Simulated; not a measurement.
# SiC (P6_3mc): Ta_Si, q = +1, part 2 of 2

Aim: the structure, spin and electronic states of Ta_Si in SiC (P6_3mc) with charge +1. The model is a cell of 108 host atoms with 1 Si taken out and 1 Ta put in.

Plane-wave PAW DFT, r2SCAN; relaxation and single points of a defect supercell at fixed charge in a uniform background.

So far: Set-up; Geometry, r2SCAN.

### 3. Single point

Level of this step: plane-wave PAW DFT, r2SCAN; single point of a charged defect supercell on the structure relaxed with r2SCAN; PAW set soft_1.

Defect states can disperse in a cell of this size, so the energy is taken again at a 2×2×2 shifted mesh, on the relaxed structure. This run also reports how far each state near the gap is spread.

The sampling is now a 2×2×2 shifted mesh.

The input, qp1.point/input.yaml:

```yaml
crystal:
  checkpoint: "../qp1.relax.run"
  host: checkpoint
total_charge: 1
basis:
  ecutwfc: 500
  xc_grid: 2
hamiltonian:
  xc: r2scan
  pseudopotentials: { kind: paw, paw: { folder: soft_1 } }
kpoints:
  mp_grid: { grid: [2, 2, 2], shift: [0.5, 0.5, 0.5] }
scf:
  occupations: { method: fermi_dirac, width: 0.01 }
  max_iter: 80
output:
  forces: true
  eigenvalues: true
  charged_corrections:
    epsilon: [7.09, 7.09, 7.35]
    static_epsilon: [10.43, 10.43, 10.95]
    defect_position: [0.666667, 0.666667, 0.499722]
  eigenstates: { localisation: true }
  populations: true
  band_densities: [{ bands: [v1, v1] }, { bands: [c1, c1] }]
  write_density: true
  write_potential: true
  volumetric_format: npy
checkpoint:
  read: "../qp1.relax.run"
  write: "../qp1.point.run"
  compress: false
  write_wavefunctions: false
  write_every: 100000
```

Launch:

```bash
$ dft run input.yaml --threads 4 --pin off --max-ram 15073MiB --backend cpu --events-out ev --progress --plain --runs-dir out
```

Numbers of over 12 decimals in the logs are rounded to 6 here.

Log:

```text
[...]
crystal.checkpoint: the structure is that of <dir>, a `relax` run, at its step 5: its result, under r2scan at a charge of 1 e; 108 atoms read, 0 with a starting moment; crystal.structure_sha256 for this input is
[...]
Crystal: 108 atoms, lattice volume = 1116.095 Å³
Basis set: ecut = 500 eV, 28399 PW (Γ), exchange–correlation on 144×144×240 points (8 copies of the dense FFT grid, shifted against one another)
Bands: 328, of which v1, the nominal top of the filled ones, is band 220 counted from 1 (219 counted from 0)
Symmetry: 1 space group operations
[...]
k-points: 4 of 8 (time reversal used)
[...]
Stability of the state it starts from, as read at its close in the unpolarized treatment: not read negative (Ritz values of 1 − χ₀K, real part plus size of imaginary part, from 0.98 to 1.3, by its mixing steps under no symmetry)
[...]
SCF iter   7: F=-57446.443363 eV  HF=-57446.443363 eV  |F-HF|=5.91e-9  |Δ(HF+E_count)|=   6.40e-8  Δρ=1.54e-6  dr2=2.63e-8  dr2_τ=3.88e-9  ethr=2.27e-11  ⟨swp⟩=16.5  Hψ=10240  notcnv=0
SCF 1 converged in 7 iterations: F = -57446.443363 eV  dr2 = 2.63e-8
[...]
SCF converged after 7 iterations
Free energy (F): -57446.443363 eV
[...]
Internal energy: -57446.443363 eV  (E = F + TS)
E sigma→0 (E₀):  -57446.443363 eV
Fermi energy:    10.685054 eV
[...]
--- Forces (eV/Å), atoms counted from 1 ---
  atom   1  Si     0.04216930    -0.02212742     0.03578559
  atom   2  Si    -0.04420812     0.02999933     0.03685819
  [... 2 atoms left out ...]
  atom   5  Si    -0.06875447    -0.08008874    -0.01653125
  [... 23 atoms left out ...]
  atom  29  Si     0.11017027    -0.05234049    -0.01830457
  [... 23 atoms left out ...]
  atom  53  Si     0.03985584     0.10600451    -0.01460631
  [... 5 atoms left out ...]
  atom  59  C     -0.28043737    -0.06819389    -0.12220597
  [... 5 atoms left out ...]
  atom  65  Si     0.05620949     0.00269358     0.05092648
  [... 5 atoms left out ...]
  atom  71  C     -0.08249085     0.04207348    -0.04498322
  [... 17 atoms left out ...]
  atom  89  Si     0.08996948    -0.06345103    -0.01765927
  [... 11 atoms left out ...]
  atom 101  Ta     0.30237178    -0.15154927     0.19170756
  [... 2 atoms left out ...]
  atom 104  C      0.04508080    -0.05222394    -0.02444668
  [... 2 atoms left out ...]
  atom 107  C     -0.09122677     0.26938194    -0.11538822
  [... 1 atom left out ...]
  max |Σ_I F_I| component: 5.03e-2 eV/Å
[...]
F Makov-Payne    = n/a  (the rows are of the electrons' constant alone; dft place-levels tells what screens the charge)
[...]
--- Band table (eV) ---
[...]
[... further k-points left out ...]
--- Löwdin populations: 108 sites ---
  site symbol       q [e]
     0     Si      2.9249
     1     Si      2.9293
  [... 2 atoms left out ...]
     4     Si      2.9476
  [... 23 atoms left out ...]
    28     Si      2.9429
  [... 23 atoms left out ...]
    52     Si      2.9477
  [... 5 atoms left out ...]
    58      C      4.9281
  [... 5 atoms left out ...]
    64     Si      2.9455
  [... 5 atoms left out ...]
    70      C      4.9276
  [... 17 atoms left out ...]
    88     Si      2.9430
  [... 11 atoms left out ...]
   100     Ta     11.7482
  [... 2 atoms left out ...]
   103      C      4.9227
  [... 2 atoms left out ...]
   106      C      4.9282
  [... 1 atom left out ...]
  spilling = 0.009874 (of n_electrons = 440.000000)
--- Band densities, each state counted as filled ---
  window                                       electrons  max residual (eV)  cut levels
  bands: [v1, v1]                               2.000000             1.8e-9           0
  bands: [c1, c1]                               2.000000             1.2e-4           0
```

Wall time 3.9 min (4 threads of Arm Neoverse V1, shared host); peak memory 8.2 GiB; 16 min of CPU time.

Under r2SCAN at a 2×2×2 shifted mesh the largest force component on this structure is 0.30 eV/Å, so it isn't at rest in these settings.

From eigenstates.tsv, first k-point; energies on the run's zero. The participation number counts the atoms that a state is spread over, of 108; bands count from 0.

```csv
spin,band,energy (eV),occupation,participation,largest share on,share
both,214,8.878,2.00,68.8,C79,0.03
both,215,8.950,2.00,68.7,C58,0.03
both,216,9.074,2.00,75.4,C108,0.03
both,217,9.115,2.00,73.4,C94,0.03
both,218,9.194,2.00,64.7,C91,0.03
both,219,9.317,2.00,73.9,C12,0.02
both,220,12.020,0.00,7.0,Ta101,0.36
both,221,12.126,0.00,28.7,Ta101,0.15
both,222,12.215,0.00,9.3,Ta101,0.31
both,223,12.294,0.00,18.0,Ta101,0.21
both,224,12.675,0.00,33.8,Ta101,0.14
```

Under r2SCAN at the first k-point of a 2×2×2 shifted mesh, the highest filled state is spread over 74 of 108 atoms, and the lowest empty one, 2.70 eV above it, is spread over 7 of 108 atoms.

Valence electrons by atom (Löwdin), nearest atoms first, with the excess over far atoms of the same element, which can also hold differences between inequivalent host sites (the log counts sites from 0):

```csv
atom,distance from the centre (Å),electrons,excess
Ta101,0.03,11.748,-
C59,2.00,4.928,-0.046
C107,2.00,4.928,-0.046
C71,2.02,4.928,-0.046
C104,2.03,4.923,-0.051
Si89,3.11,2.943,0.009
Si53,3.11,2.948,0.013
Si29,3.11,2.943,0.009
```

Smooth density of the highest filled band in the ac plane at fractional y = 0.667, through the centre, with atoms of Si and C and Ta within 0.45 Å of it.

Ten steps, logarithmic in the rise over the least value, from '0' (0.00 × 1e-2 Å⁻³) to '9' (1.47 × 1e-2 Å⁻³), each cell a mean:
```
54445444443455444444454444
87531246776421246775311357
99753478999743579998633689
98753578988644689888634789
54432345544322455444322455
00234320000234310001343210
00356642001356531001466420
01357652101356641002466531
00134431000234320001234310
01123210000122111222222100
12333210011232114432222100
12334332112233344444321111
43212212343212334433211013
76420024676410113554200136
87531246786421245665312467
76421367875321357653203578
43222234443222223311122234
00245531001355421002455420
02578752003677641013677531
03577631013677520014677520
01344310001343210002343210
00124543101234542001235431
14567875224577764135677763
35778876346778875356788764
```
Columns run along a (9.2 Å), rows up along c (15.1 Å). Atoms in or near the plane, at fractional coordinates: Si at (0.00, 0.50), Si at (0.00, 0.00), C at (0.00, 0.87), C at (0.00, 0.37), Si at (0.33, 0.50), Si at (0.33, 0.00), C at (0.33, 0.87), C at (0.33, 0.37), Ta at (0.67, 0.50), Si at (0.67, 0.00), C at (0.67, 0.87), C at (0.67, 0.37).

Smooth density of the lowest empty band in the ac plane at fractional y = 0.667, through the centre, with atoms of Si and C and Ta within 0.45 Å of it.

Ten steps, logarithmic in the rise over the least value, from '_' (0.00 Å⁻³) to '@' (0.14 Å⁻³), each cell a mean:
```
____________________________________________________
____________________________________________________
____________________________________________________
________________..________________..________________
____________________________________________________
________....________________________________________
__________________________..________________......__
......______............____........::....__..::::::
--::....__..::::::::::..__..::::----------....------
==--::______..::------::__..------==++++==::..::====
++--::........::==++==--::==**####**%%%%##++::::==++
--......::..__..::--==----++##@@@@##@@@@##++--------
..______........__..::::::==**%%@@%%@@@@##++==::::..
..____________________....--==****==++****==--::..__
..______....__........____....::----::::::::..__..::
::______..______..::..__::--========++++==--::__..::
______________________..::------::::--======::..____
________________________........____..::::....______
____________________________________________________
____________________________________________________
____________________________________________________
____________________________________________________
____________________________________________________
____________________________________________________
```
Columns run along a (9.2 Å), rows up along c (15.1 Å). Atoms in or near the plane, at fractional coordinates: Si at (0.00, 0.50), Si at (0.00, 0.00), C at (0.00, 0.87), C at (0.00, 0.37), Si at (0.33, 0.50), Si at (0.33, 0.00), C at (0.33, 0.87), C at (0.33, 0.37), Ta at (0.67, 0.50), Si at (0.67, 0.00), C at (0.67, 0.87), C at (0.67, 0.37).

Electrostatic potential energy in the ac plane at fractional y = 0.667, through the centre, with atoms of Si and C and Ta within 0.45 Å of it. With pseudopotentials it is smooth inside the atoms' cores, unlike the true potential.

Values in eV, 13 rows by 16 columns, each cell a mean:
```
-11   1  11  10  -5 -11  -5   9  11   1 -10  -9   6  12   7  -9
-29   2   7   8  -7 -30  -9   7   7   3 -27 -20   7   6   7 -18
  9   9   4   6  10   8  10   6   4   9   9   9   8   4   8  10
 13  11   7   8  12  13  12   8   7  11  13  13  10   6   9  12
 11   9   3   4  10  11  10   5   3   8  11  11   7   3   6  11
 -1   8  10  10   5  -1   6  10  10   4  -5  -2   7  10   9   3
-16 -10   9   6 -18 -15 -16   7   6 -18 -35 -33  -5   9   2 -20
-14   6  11  10  -1 -16   0  11  10   4 -13  -7   8  11  10  -8
-13   4   2   4  -2 -15  -1   4   3   2 -18 -12   5   2   5  -8
 13  12   9  10  12  13  12  10   9  12  13  13  11   9  10  13
 12   9   2   4  10  12  10   4   2   9  12  11   7   1   7  12
 10  10   8   9  11  10  10   9   8  10  10  10  10   8  10  11
-11  -3   9   8  -9 -11  -9   7   9  -2 -12 -12   4   9   5 -12
```
Columns run along a (9.2 Å; values clipped at the 3rd and 97th percentile), rows up along c (15.1 Å). Atoms in or near the plane, at fractional coordinates: Si at (0.00, 0.50), Si at (0.00, 0.00), C at (0.00, 0.87), C at (0.00, 0.37), Si at (0.33, 0.50), Si at (0.33, 0.00), C at (0.33, 0.87), C at (0.33, 0.37), Ta at (0.67, 0.50), Si at (0.67, 0.00), C at (0.67, 0.87), C at (0.67, 0.37).

From the caveats of place-levels on the r2SCAN run of this state at a 2×2×2 shifted mesh, each cut to its opening words:

- charge +1: it parts from the run at its places by a charge that spreads by about 1.9 Å along one vector (1.4 Å or more is wide), by its potential at epsilon [7.09, 7.09, [...]

### 4. Summary of results

* charge: +1
* total moment: none, the run has no spin polarisation
* energy gained in the first finished relaxation of this state as set up: 4.76 eV, from the randomly displaced start
* largest displacement from the ideal sites: 0.14 Å
* neighbours of Ta101: C 2.00, C 2.01, C 2.02, C 2.02, Si 3.10, Si 3.10, Si 3.11, Si 3.11, Si 3.11, Si 3.13, Si 3.13, Si 3.13, Si 3.13, Si 3.14 Å
* move of Ta101 off its site: 0.03 Å
* highest filled state at the first k-point: spread over 74 of 108 atoms
* lowest empty state at the first k-point: 2.70 eV above it, spread over 7 of 108 atoms

What this shows: At charge +1 the cell relaxes by 4.76 eV from its start (a figure that depends in part on that start) in its first finished relaxation; after the last one (r2SCAN) atoms stand up to 0.14 Å from the ideal sites; at the first k-point the highest filled state is spread over 74 of 108 atoms and the lowest empty one lies 2.70 eV above it. place-levels (r2SCAN) holds charge +1 at 0 μB, and puts (+1/0) at 2.16 eV above the valence top, with a gap of 2.37 eV. The energy fell by 4.760 eV from the randomly displaced start; against the sites as typed, C71 ends farthest off, by 0.14 Å, once the mean shift is taken out. Against a neutral run at the same places, place-levels reads the difference in charge as wide (1.95 Å where it is widest against the cell, wide from 1.39 Å); the carrier so read can be that of either run. What this leaves open: r2SCAN makes the gap too small and tends to spread out bound carriers; spin–orbit coupling, which can matter with heavy atoms, is left out; force components of up to 0.30 eV/Å remain in a run at the final settings.

[Logs are printed without paths, hosts, clocks, repeated set-up lines and the standing remarks that a program may print on its own settings, such as how far it seeks lower states.]

[Hosts, paths, dates, database ids (printed as entryN), source tags and the programs' standing remarks are cut or masked in the printed files.]

[A defect's name tells the site on which it was built; relaxed atoms can leave that site.]

[For some hosts the program warned that the k-mesh of the response run may be too coarse for force constants and the static dielectric constant; such warnings are not shown here.]
